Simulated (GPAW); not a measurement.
## Mn2ZnAs2: what the settings do to the optical spectrum

How far do the settings move the optical read-outs of Mn2ZnAs2?

Method: DFT, RPBE, plane-wave PAW (GPAW data sets), scalar-relativistic, RPA, optical limit, in GPAW 26.7.0.

## (1) Set-up

The structure is trigonal, space group P-3m1 (No. 164). Conventional cell: a = 4.099 Å, b = 4.099 Å, c = 6.572 Å, α = 90.00°, β = 90.00°, γ = 120.00°. Nearest to As lie 4 Mn at 2.53 to 2.62 Å and 3 Zn at 2.82 Å. Nearest to Zn lie 6 As at 2.82 Å. Nearest to Mn lie 4 As at 2.53 to 2.62 Å. Farther neighbours are not listed.

Coordinates:

```cif
data_structure
_symmetry_space_group_name_H-M 'P-3m1'
_symmetry_Int_Tables_number 164
_cell_length_a 4.0990
_cell_length_b 4.0990
_cell_length_c 6.5720
_cell_angle_alpha 90.000
_cell_angle_beta 90.000
_cell_angle_gamma 120.000
_cell_volume 95.63
loop_
_atom_site_label
_atom_site_type_symbol
_atom_site_symmetry_multiplicity
_atom_site_Wyckoff_symbol
_atom_site_fract_x
_atom_site_fract_y
_atom_site_fract_z
_atom_site_occupancy
As1 As 2 d 0.66667 0.33333 0.23207 1
Zn1 Zn 1 a 0.00000 0.00000 0.00000 1
Mn1 Mn 2 d 0.66667 0.33333 0.63056 1
```

## (2) Ground state

The self-consistent density comes first; it also tells whether there is a gap, which decides the occupations and the need for a Drude term.

This step: DFT, RPBE, plane-wave PAW (GPAW data sets), scalar-relativistic, ground state (GPAW 26.7.0).

gs.py reads:

```python
from ase import Atoms
from ase.dft.bandgap import bandgap
from gpaw import GPAW, PW, FermiDirac

atoms = Atoms(['As', 'As', 'Zn', 'Mn', 'Mn'],
              cell=[[4.09900000, 0.00000000, 0.00000000],
                    [-2.04950000, 3.54983813, 0.00000000],
                    [0.00000000, 0.00000000, 6.57200000]],
              scaled_positions=[[0.66666667, 0.33333333, 0.23207000],
                                [0.33333333, 0.66666667, 0.76793000],
                                [0.00000000, 0.00000000, 0.00000000],
                                [0.66666667, 0.33333333, 0.63056000],
                                [0.33333333, 0.66666667, 0.36944000]],
              pbc=[True, True, True])
atoms.set_initial_magnetic_moments([0.0, 0.0, 0.0, 4.0, 4.0])
atoms.calc = GPAW(mode=PW(500), xc='RPBE', kpts={'size': (6, 6, 4), 'gamma': True},
                  occupations=FermiDirac(0.05), maxiter=150, txt='gs.txt')
print('energy (eV)', atoms.get_potential_energy())
print('Fermi level (eV)', atoms.calc.get_fermi_level())
print('valence electrons', atoms.calc.get_number_of_electrons())
print('gap (eV)', bandgap(atoms.calc, output=None)[0])
print('direct gap (eV)', bandgap(atoms.calc, direct=True, output=None)[0])
print('moments', atoms.get_magnetic_moments().round(3).tolist())
atoms.calc.write('gs.gpw')
```

Command:

```console
OMP_NUM_THREADS=1 python gs.py
```

Numbers of over 12 decimals in the logs are rounded to 6 here.

Output:

```text
__  _  _
 | _ |_)|_||  |
 |__||  | ||/\| - 26.7.0

Versions:
  Python: 3.12.14
  ASE:    3.29.0
  Numpy:  2.5.5
  Scipy:  1.18.1
  Libxc:  7.0.0

Input parameters:
  mode=PW(ecut=500.0),
  kpts=MonkhorstPack(size=(6, 6, 4), gamma=True),
  maxiter=150,
  occupations=Occupations(name='fermi-dirac', width=0.05, fixmagmom=False),
  xc=XC(name='RPBE')

Diagonalizing LCAO Hamiltonian
Converting LCAO to pw mode

         As

[...]
|         30 |         7.423 |     0.000 |         9.277 |     0.000 |
|        ... |               |           |               |           |
|         39 |        14.836 |     0.000 |        15.822 |     0.000 |

No gap
No difference between direct/indirect transitions

--- standard output ---
energy (eV) -27.434292
Fermi level (eV) 6.342254
valence electrons 52.0
gap (eV) 0.0
direct gap (eV) 0.0
moments [-0.06, -0.06, 0.051, 3.537, 3.537]
[key lines of the parts left out:]
Converged in 14 steps
Free energy:     -27.457851
dipole moment: (-3.864085, -6.692791, -12.390712)  # |e|*Ang
```

Elapsed: 2.3 min, on 1 thread of Arm Neoverse V2, shared host; peak memory 0.27 GiB.

Numbers from this step:

```
energy       : -27.43 eV
Fermi energy : 6.342 eV
electrons    : 52
site moments : -0.06, -0.06, 0.051, 3.537, 3.537 μB
```

There are states at the Fermi level within the smearing, so the occupations stay smeared and the carriers get a Drude term.

## (3) Bands for the response

At the fixed density, many empty bands are solved on the mesh of the response, since the spectrum sums over them.

This step: DFT, RPBE, plane-wave PAW (GPAW data sets), scalar-relativistic, bands at fixed density (GPAW 26.7.0).

nscf.py reads:

```python
from ase.dft.bandgap import bandgap
from gpaw import GPAW, FermiDirac

calc = GPAW('gs.gpw').fixed_density(kpts={'size': (12, 12, 6), 'gamma': True}, nbands=61, convergence={'bands': 55},
                                    occupations=FermiDirac(0.05), txt='nscf.txt')
print('gap (eV)', bandgap(calc, output=None)[0])
print('direct gap (eV)', bandgap(calc, direct=True, output=None)[0])
calc.write('full.gpw', mode='all')
```

Command:

```console
OMP_NUM_THREADS=1 python nscf.py
```

Output:

```text
Diagonalizing LCAO Hamiltonian
Converting LCAO to pw mode
convergence criteria:
- Maximum integral of absolute [eigenst]ate change: 4e-08 eV^2 / valence electron
maximum number of iterations: 150

SCF iterations
|iter     |      energy | eigst |  dens |  magmom |
|iter:   1||             | +2.47 |       |  +7.5956|
|iter:   2||             | +2.04 |       |  +7.5956|
|iter:   3||             | +1.41 |       |  +7.5956|
[...]
|iter:  15||             | -6.95 |       |  +7.5956|
|iter:  16||             | -7.34 |       |  +7.5956|
|iter:  17||             | -7.64c|       |  +7.5956|
SCF steps: 17
  __  _  _
 | _ |_)|_||  |
 |__||  | ||/\| - 26.7.0

Versions:
  Python: 3.12.14
  ASE:    3.29.0
  Numpy:  2.5.5
  Scipy:  1.18.1
  Libxc:  7.0.0

Input parameters:
  mode=PW(ecut=500.0),
  convergence={'bands': 55},
  gpts=array([24, 24, 35]),
  kpts=MonkhorstPack(size=(12, 12, 6), gamma=True),
  maxiter=150,
  nbands=61,
  occupations=Occupations(name='fermi-dirac', width=0.05, fixmagmom=False),
  parallel={},
  xc=XC(name='RPBE')

--- standard output ---
gap (eV) 0.0
direct gap (eV) 0.0
```

The job ended after 14 min (1 thread; peak memory 0.76 GiB).

## (4) Dielectric function, RPA

Local fields let the induced charge screen the field inside the cell, which as a rule lowers ε, most along directions where the density is uneven.

This step: DFT, RPBE, plane-wave PAW (GPAW data sets), scalar-relativistic, RPA, optical limit (GPAW 26.7.0).

df.py reads:

```python
from gpaw.response.df import DielectricFunction

df = DielectricFunction('full.gpw', frequencies={'type': 'nonlinear', 'domega0': 0.03, 'omega2': 8},
                        ecut=50,
                        eta=0.1,
                        nbands=55,
                        rate=0.05,
                        txt='df.txt')
for direction in ['x', 'z']:
    df.get_dielectric_function(xc='RPA', direction=direction, filename=f'df_{direction}.csv')
```

Command:

```console
OMP_NUM_THREADS=1 python df.py
```

Output:

```text
Using integrator: PointIntegrator
NonLinearFrequencyDescriptor(from 0.000 to 104.051 eV, 544 points)
Nonperiodic BCs:  [False False False]
Using integrator: PointIntegrator
NonLinearFrequencyDescriptor(from 0.000 to 104.051 eV, 544 points)
Nonperiodic BCs:  [False False False]
Using integrator: PointIntegrator

Calculating chi0 body with:
    Ground state adapter containing:
    Number of spins: 2
    Number of kpoints: 864
    Number of irreducible kpoints: 100
    Number of completely occupied states: 21
    Number of partially occupied states: 32

[...]
Integral kind: spectral function wings

Calculating drude chi0 with:
    Number of frequency points:544
    Plasma frequency decay rate: 0.05 eV

    Ground state adapter containing:
    Number of spins: 2
    Number of kpoints: 864
    Number of irreducible kpoints: 100
    Number of completely occupied states: 21
    Number of partially occupied states: 32

Symmetries of q_c:
    Direct symmetries (Uq -> q): 12
    Indirect symmetries (TUq -> q): 0
In total 12 allowed symmetries.

100 groups of equivalent kpoints. 88.425926% reduction.

Integral kind: intraband
Plasma frequency:
[[3.58+0.j 0.  -0.j 0.  +0.j]
 [0.  -0.j 3.58+0.j 0.  +0.j]
 [0.  +0.j 0.  +0.j 3.  -0.j]]
```

Run time: 3.2 min. Hardware: 1 thread; peak memory 0.57 GiB.

Sum at mesh points, not converged in k. The Im ε by photon energy; read off at these points:

```csv
photon energy (eV),E ∥ x,E ∥ z
0.5,49.2,59.9
1.0,18.6,25.1
1.5,13.2,15.3
2.0,12.7,14.7
2.5,11.4,10.6
3.0,9.75,10.1
3.5,10.2,11.3
4.0,11.0,10.6
4.5,9.60,8.35
5.0,7.69,6.28
5.5,5.32,5.94
6.0,5.93,5.85
6.5,5.03,4.89
7.0,3.97,3.88
7.5,3.14,3.34
8.0,2.50,2.66
8.5,2.01,2.54
9.0,1.89,2.14
9.5,1.89,1.73
10.0,1.61,1.48
10.5,1.44,1.28
11.0,1.25,1.12
11.5,1.14,1.07
12.0,1.03,1.02
12.5,0.889,0.854
13.0,0.800,0.786
13.5,0.729,0.801
14.0,0.645,0.642
14.5,0.595,0.642
15.0,0.562,0.570
15.5,0.514,0.519
16.0,0.480,0.494
16.5,0.444,0.475
17.0,0.438,0.471
17.5,0.417,0.428
18.0,0.397,0.364
18.5,0.396,0.357
19.0,0.376,0.348
```

The Im ε (E ∥ x) has a distinct peak at 3.98 eV. 

## (5) Another setting tried

In this try the input is made faulty on purpose, to show what that does.

df.py, as its differences from that of step 4:

```diff
@@ -5,6 +5,6 @@
                         eta=0.1,
-                        nbands=55,
+                        nbands=115,
                         rate=0.05,
                         txt='df.txt')
-for direction in ['x', 'z']:
+for direction in ['x']:
     df.get_dielectric_function(xc='RPA', direction=direction, filename=f'df_{direction}.csv')
```

Command:

```console
OMP_NUM_THREADS=1 python df.py
```

Output:

```text

--- standard output ---
[traceback left out]
AssertionError: (115, 61)
```

Wall time 1.1 s (1 thread); peak memory 0.18 GiB.

The run ended with an error.

The fault put into the input: more bands than the ground-state file holds.

The cure is to go back to the base run's input.

## (6) Tetrahedron sum

Another way to do the sum over the zone.

df.py, as its differences from that of step 5:

```diff
@@ -5,3 +5,4 @@
                         eta=0.1,
-                        nbands=115,
+                        nbands=55,
+                        integrationmode='tetrahedron integration',
                         rate=0.05,
```

Command:

```console
OMP_NUM_THREADS=1 python df.py
```

Output:

```text
Using integrator: TetrahedronIntegrator
NonLinearFrequencyDescriptor(from 0.000 to 104.051 eV, 544 points)
Nonperiodic BCs:  [False False False]
Using integrator: TetrahedronIntegrator
NonLinearFrequencyDescriptor(from 0.000 to 104.051 eV, 544 points)
Nonperiodic BCs:  [False False False]
Using integrator: TetrahedronIntegrator

Calculating chi0 body with:
    Ground state adapter containing:
    Number of spins: 2
    Number of kpoints: 864
    Number of irreducible kpoints: 100
    Number of completely occupied states: 21
    Number of partially occupied states: 32

[...]
In total 12 allowed symmetries.

100 groups of equivalent kpoints. 88.425926% reduction.

Calculating drude chi0 with:
    Number of frequency points:544
    Plasma frequency decay rate: 0.05 eV

    Ground state adapter containing:
    Number of spins: 2
    Number of kpoints: 864
    Number of irreducible kpoints: 100
    Number of completely occupied states: 21
    Number of partially occupied states: 32

Symmetries of q_c:
    Direct symmetries (Uq -> q): 12
    Indirect symmetries (TUq -> q): 0
In total 12 allowed symmetries.

100 groups of equivalent kpoints. 88.425926% reduction.

Plasma frequency:
[[3.94+0.j 0.  +0.j 0.  +0.j]
 [0.  +0.j 3.94+0.j 0.  +0.j]
 [0.  +0.j 0.  -0.j 3.72+0.j]]
```

Elapsed: 2.8 min, on 1 thread; peak memory 0.58 GiB.

The tetrahedron sum gives smoother curves; where it departs from the point sum, at least one of the two isn't converged on this mesh.

The runs together. Im ε against photon energy; read off at these points:

```csv
photon energy (eV),base run,tetrahedron sum
0.5,49.2,61.6
1.0,18.6,20.1
1.5,13.2,12.9
2.0,12.7,13.0
2.5,11.4,12.5
3.0,9.75,9.01
3.5,10.2,9.74
4.0,11.0,9.98
4.5,9.60,8.85
5.0,7.69,7.66
5.5,5.32,5.47
6.0,5.93,5.00
6.5,5.03,4.76
7.0,3.97,4.04
7.5,3.14,3.28
8.0,2.50,2.68
8.5,2.01,2.04
9.0,1.89,1.87
9.5,1.89,1.79
10.0,1.61,1.62
10.5,1.44,1.50
11.0,1.25,1.35
11.5,1.14,1.25
12.0,1.03,1.03
12.5,0.889,0.928
13.0,0.800,0.829
13.5,0.729,0.742
14.0,0.645,0.668
14.5,0.595,0.619
15.0,0.562,0.554
15.5,0.514,0.513
16.0,0.480,0.476
16.5,0.444,0.451
17.0,0.438,0.433
17.5,0.417,0.408
18.0,0.397,0.385
18.5,0.396,0.389
19.0,0.376,0.364
```

## (7) Carrier damping, 0.4 eV

The Drude term's damping is changed.

df.py, as its differences from that of step 6:

```diff
@@ -6,4 +6,3 @@
                         nbands=55,
-                        integrationmode='tetrahedron integration',
-                        rate=0.05,
+                        rate=0.4,
                         txt='df.txt')
```

Command:

```console
OMP_NUM_THREADS=1 python df.py
```

Output:

```text
Using integrator: PointIntegrator
NonLinearFrequencyDescriptor(from 0.000 to 104.051 eV, 544 points)
Nonperiodic BCs:  [False False False]
Using integrator: PointIntegrator
NonLinearFrequencyDescriptor(from 0.000 to 104.051 eV, 544 points)
Nonperiodic BCs:  [False False False]
Using integrator: PointIntegrator

Calculating chi0 body with:
    Ground state adapter containing:
    Number of spins: 2
    Number of kpoints: 864
    Number of irreducible kpoints: 100
    Number of completely occupied states: 21
    Number of partially occupied states: 32

[...]
Integral kind: spectral function wings

Calculating drude chi0 with:
    Number of frequency points:544
    Plasma frequency decay rate: 0.4 eV

    Ground state adapter containing:
    Number of spins: 2
    Number of kpoints: 864
    Number of irreducible kpoints: 100
    Number of completely occupied states: 21
    Number of partially occupied states: 32

Symmetries of q_c:
    Direct symmetries (Uq -> q): 12
    Indirect symmetries (TUq -> q): 0
In total 12 allowed symmetries.

100 groups of equivalent kpoints. 88.425926% reduction.

Integral kind: intraband
Plasma frequency:
[[3.58+0.j 0.  -0.j 0.  +0.j]
 [0.  -0.j 3.58+0.j 0.  +0.j]
 [0.  +0.j 0.  +0.j 3.  -0.j]]
```

Wall time 2.8 min (1 thread); peak memory 0.57 GiB.

The runs together. The Im ε by photon energy; read off at these points:

```csv
photon energy (eV),base run,"carrier damping, 0.4 eV"
0.5,49.2,-
1.0,18.6,-
1.5,13.2,15.5
2.0,12.7,13.8
2.5,11.4,11.9
3.0,9.75,10.1
3.5,10.2,10.4
4.0,11.0,11.1
4.5,9.60,9.69
5.0,7.69,7.76
5.5,5.32,5.37
6.0,5.93,5.98
6.5,5.03,5.07
7.0,3.97,4.00
7.5,3.14,3.17
8.0,2.50,2.52
8.5,2.01,2.03
9.0,1.89,1.90
9.5,1.89,1.90
10.0,1.61,1.62
10.5,1.44,1.45
11.0,1.25,1.25
11.5,1.14,1.15
12.0,1.03,1.03
12.5,0.889,0.893
13.0,0.800,0.804
13.5,0.729,0.733
14.0,0.645,0.649
14.5,0.595,0.598
15.0,0.562,0.565
15.5,0.514,0.517
16.0,0.480,0.482
16.5,0.444,0.446
17.0,0.438,0.440
17.5,0.417,0.419
18.0,0.397,0.398
18.5,0.396,0.397
19.0,0.376,0.377
```

The Im ε (base run) has a distinct peak at 3.98 eV. 

## (8) Coarser mesh, 6×6×6

A change of the response mesh tests the sum over the zone.

This step: DFT, RPBE, plane-wave PAW (GPAW data sets), scalar-relativistic, bands at fixed density (GPAW 26.7.0).

nscf.py, as its differences from that of step 3:

```diff
@@ -3,3 +3,3 @@
 
-calc = GPAW('gs.gpw').fixed_density(kpts={'size': (12, 12, 6), 'gamma': True}, nbands=61, convergence={'bands': 55},
+calc = GPAW('gs.gpw').fixed_density(kpts={'size': (6, 6, 6), 'gamma': True}, nbands=61, convergence={'bands': 55},
                                     occupations=FermiDirac(0.05), txt='nscf.txt')
```

Command:

```console
OMP_NUM_THREADS=1 python nscf.py
```

Output:

```text
Diagonalizing LCAO Hamiltonian
Converting LCAO to pw mode
convergence criteria:
- Maximum integral of absolute [eigenst]ate change: 4e-08 eV^2 / valence electron
maximum number of iterations: 150

SCF iterations
|iter     |      energy | eigst |  dens |  magmom |
|iter:   1||             | +2.48 |       |  +7.5956|
|iter:   2||             | +2.04 |       |  +7.5956|
|iter:   3||             | +1.43 |       |  +7.5956|
[...]
|iter:  15||             | -6.94 |       |  +7.5956|
|iter:  16||             | -7.31 |       |  +7.5956|
|iter:  17||             | -7.60c|       |  +7.5956|
SCF steps: 17
  __  _  _
 | _ |_)|_||  |
 |__||  | ||/\| - 26.7.0

Versions:
  Python: 3.12.14
  ASE:    3.29.0
  Numpy:  2.5.5
  Scipy:  1.18.1
  Libxc:  7.0.0

Input parameters:
  mode=PW(ecut=500.0),
  convergence={'bands': 55},
  gpts=array([24, 24, 35]),
  kpts=MonkhorstPack(size=(6, 6, 6), gamma=True),
  maxiter=150,
  nbands=61,
  occupations=Occupations(name='fermi-dirac', width=0.05, fixmagmom=False),
  parallel={},
  xc=XC(name='RPBE')

--- standard output ---
gap (eV) 0.0
direct gap (eV) 0.0
```

The job ended after 4.2 min (1 thread; peak memory 0.39 GiB).

## (9) Dielectric function on the coarser mesh, 6×6×6

The spectrum is a sum over the zone, so the mesh is the first thing to converge.

This step: DFT, RPBE, plane-wave PAW (GPAW data sets), scalar-relativistic, RPA, optical limit (GPAW 26.7.0).

df.py, as its differences from that of step 7:

```diff
@@ -6,3 +6,3 @@
                         nbands=55,
-                        rate=0.4,
+                        rate=0.05,
                         txt='df.txt')
```

Command:

```console
OMP_NUM_THREADS=1 python df.py
```

Output:

```text
Using integrator: PointIntegrator
NonLinearFrequencyDescriptor(from 0.000 to 104.051 eV, 544 points)
Nonperiodic BCs:  [False False False]
Using integrator: PointIntegrator
NonLinearFrequencyDescriptor(from 0.000 to 104.051 eV, 544 points)
Nonperiodic BCs:  [False False False]
Using integrator: PointIntegrator

Calculating chi0 body with:
    Ground state adapter containing:
    Number of spins: 2
    Number of kpoints: 216
    Number of irreducible kpoints: 34
    Number of completely occupied states: 21
    Number of partially occupied states: 32

[...]
Integral kind: spectral function wings

Calculating drude chi0 with:
    Number of frequency points:544
    Plasma frequency decay rate: 0.05 eV

    Ground state adapter containing:
    Number of spins: 2
    Number of kpoints: 216
    Number of irreducible kpoints: 34
    Number of completely occupied states: 21
    Number of partially occupied states: 32

Symmetries of q_c:
    Direct symmetries (Uq -> q): 12
    Indirect symmetries (TUq -> q): 0
In total 12 allowed symmetries.

34 groups of equivalent kpoints. 84.259259% reduction.

Integral kind: intraband
Plasma frequency:
[[3.88-0.j 0.  +0.j 0.  +0.j]
 [0.  +0.j 3.88-0.j 0.  +0.j]
 [0.  +0.j 0.  +0.j 3.16-0.j]]
```

The job ended after 60 s (1 thread; peak memory 0.54 GiB).

The sum runs over mesh points 0.29 Å⁻¹ apart with no interpolation, so peaks are partly noise of the mesh, and the Drude plasma energy, a sum over the Fermi surface, isn't converged.

The runs together. Im ε against photon energy; read off at these points:

```csv
photon energy (eV),base run,"dielectric function on the coarser mesh, 6×6×6"
0.5,49.2,52.7
1.0,18.6,22.2
1.5,13.2,12.9
2.0,12.7,13.6
2.5,11.4,11.4
3.0,9.75,9.91
3.5,10.2,9.58
4.0,11.0,12.1
4.5,9.60,9.49
5.0,7.69,6.92
5.5,5.32,5.11
6.0,5.93,6.78
6.5,5.03,5.17
7.0,3.97,3.77
7.5,3.14,3.32
8.0,2.50,2.62
8.5,2.01,2.16
9.0,1.89,1.89
9.5,1.89,1.87
10.0,1.61,1.70
10.5,1.44,1.33
11.0,1.25,1.25
11.5,1.14,1.09
12.0,1.03,1.02
12.5,0.889,0.910
13.0,0.800,0.810
13.5,0.729,0.718
14.0,0.645,0.679
14.5,0.595,0.601
15.0,0.562,0.543
15.5,0.514,0.541
16.0,0.480,0.482
16.5,0.444,0.441
17.0,0.438,0.389
17.5,0.417,0.408
18.0,0.397,0.381
18.5,0.396,0.425
19.0,0.376,0.413
```

## (10) Results

**Reading.** The carriers' damping of 0.05 eV is typed, not computed; it shapes the response at the lowest energies. The magnetic state comes from one start and need not be the lowest. The curves end at 19 eV, about where the summed bands run out. In this version of GPAW the matrix elements of the optical limit are incomplete, which can lower ε − 1 by up to a tenth where first-row anions or d states rule, and shift it by more in d metals. GPAW's carrier term has the form −ωp²/(ω + i·rate)², which damps like twice the rate and fails at low energy, so the curves leave the lowest energies out. In the base run the sum runs over mesh points 0.16 Å⁻¹ apart with no interpolation, so peaks are partly noise of the mesh, and the Drude plasma energy, a sum over the Fermi surface, isn't converged.

[Machine, clock and banner lines and Python warnings are left out of the logs.]

[Logs are printed without paths, hosts, clocks, repeated set-up lines and the standing remarks that a program may print on its own settings, such as how far it seeks lower states.]

[Hosts, paths, dates, database ids (printed as entryN), source tags and the programs' standing remarks are cut or masked in the printed files.]
